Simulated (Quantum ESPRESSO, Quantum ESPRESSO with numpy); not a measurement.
# CsH: Seebeck coefficient, 600 K against p-type doping, fitted and tested on a withheld row

System: CsH, 1 Cs and 1 H in the cell, space group Pm-3m. Cell as run: a = 3.630, b = 3.630, c = 3.630 Å, angles 90.0, 90.0, 90.0°, 2 atoms. From the study “Band extrema and thermoelectric coefficients of CsH”.

Method: DFT LDA, scalar-relativistic, plane waves, GBRV ultrasoft pseudopotentials (Quantum ESPRESSO 7.5). Settings shared by all rows: cutoff 40 Ry. Semilocal functionals usually give gaps that are too small, and light masses that are too light along with them. Spin–orbit coupling is left out, which can shift and split bands of the heavier elements.

Mean of the diagonal.

Results; the value marked ? is withheld:

```
p-type doping (cm⁻³)  Seebeck coefficient, 600 K (μV/K)
            1.000e17                              830.2
            1.000e18                              631.8
            3.000e18                              537.3
            1.000e19                              434.1
            3.000e19                                  ?
            1.000e20                              242.0
            3.000e20                              160.0
            1.000e21                               89.8
```

**Question.** What Seebeck coefficient, 600 K should the row at p-type doping = 3.000e19 cm⁻³ hold? Fit a suitable law to the other rows.

**Law.** For a non-degenerate semiconductor the Seebeck coefficient moves by (k/e) ln 10 = 198 μV/K for each decade of carriers, a straight line in log10 n. Only rows with |S| over 200 μV/K (a picked bound, near the onset of degeneracy) and past any maximum of |S| are used. In symbols, S = c0 + c1 log10 n, with Seebeck coefficient, 600 K in μV/K.

**Fit.** Least squares on 5 rows: the means are 18.4954 for log10 n and 535.08 for the value; the sums about the means are Sxx = 5.00042 and Sxy = -981.201. So c1 = Sxy/Sxx = -196.224 and c0 = 535.08 − c1 × 18.4954 = 4164.31.

```
p-type doping (cm⁻³)  log10 n  computed     fit  computed − fit
            1.000e17       17     830.2  828.50            1.70
            1.000e18       18     631.8  632.28           -0.48
            3.000e18   18.477     537.3  538.68           -1.38
            1.000e19       19     434.1  436.05           -1.95
            1.000e20       20     242.0  239.83            2.17
```

The slope is -196 μV/K a decade, 99 % of the non-degenerate 198.

**Prediction.** At p-type doping = 3.000e19 cm⁻³, log10 n = 19.477, so the law predicts 342.46 μV/K. The computed value is 340.9 μV/K, 1.56 below the prediction (0.5 % of it). The row lies between fitted rows, so this is an interpolation. The miss is about equal to the rms residual of the fit, 1.65.

Measured cost of this study's runs, whether or not they are used above (Quantum ESPRESSO's pw.x, LDA, CsH, 2 atoms, cutoff 40 Ry), all on 4 MPI ranks of Arm Neoverse V1, shared host:

| run | k-mesh | dense mesh | runs | wall time |
| --- | --- | --- | --- | --- |
| SCF | 6×6×6 | – | 2 | 1.9 to 2.2 s each |
| cell relaxation | 6×6×6 | – | 1 | 11 s |
| states at fixed density | 18×18×18 | 18×18×18 | 1 | 22 s |
| bands at fixed density | – | – | 2 | 4.7 to 23 s each |

Each time is that of one step. Some steps read the files of earlier runs, which need not all be listed here.

[Launcher and loader lines and one remark on files are left out of these logs.]

[Logs are printed without paths, hosts, clocks, repeated set-up lines and the standing remarks that a program may print on its own settings, such as how far it seeks lower states.]

[Hosts, paths, dates, database ids (printed as entryN), source tags and the programs' standing remarks are cut or masked in the printed files.]
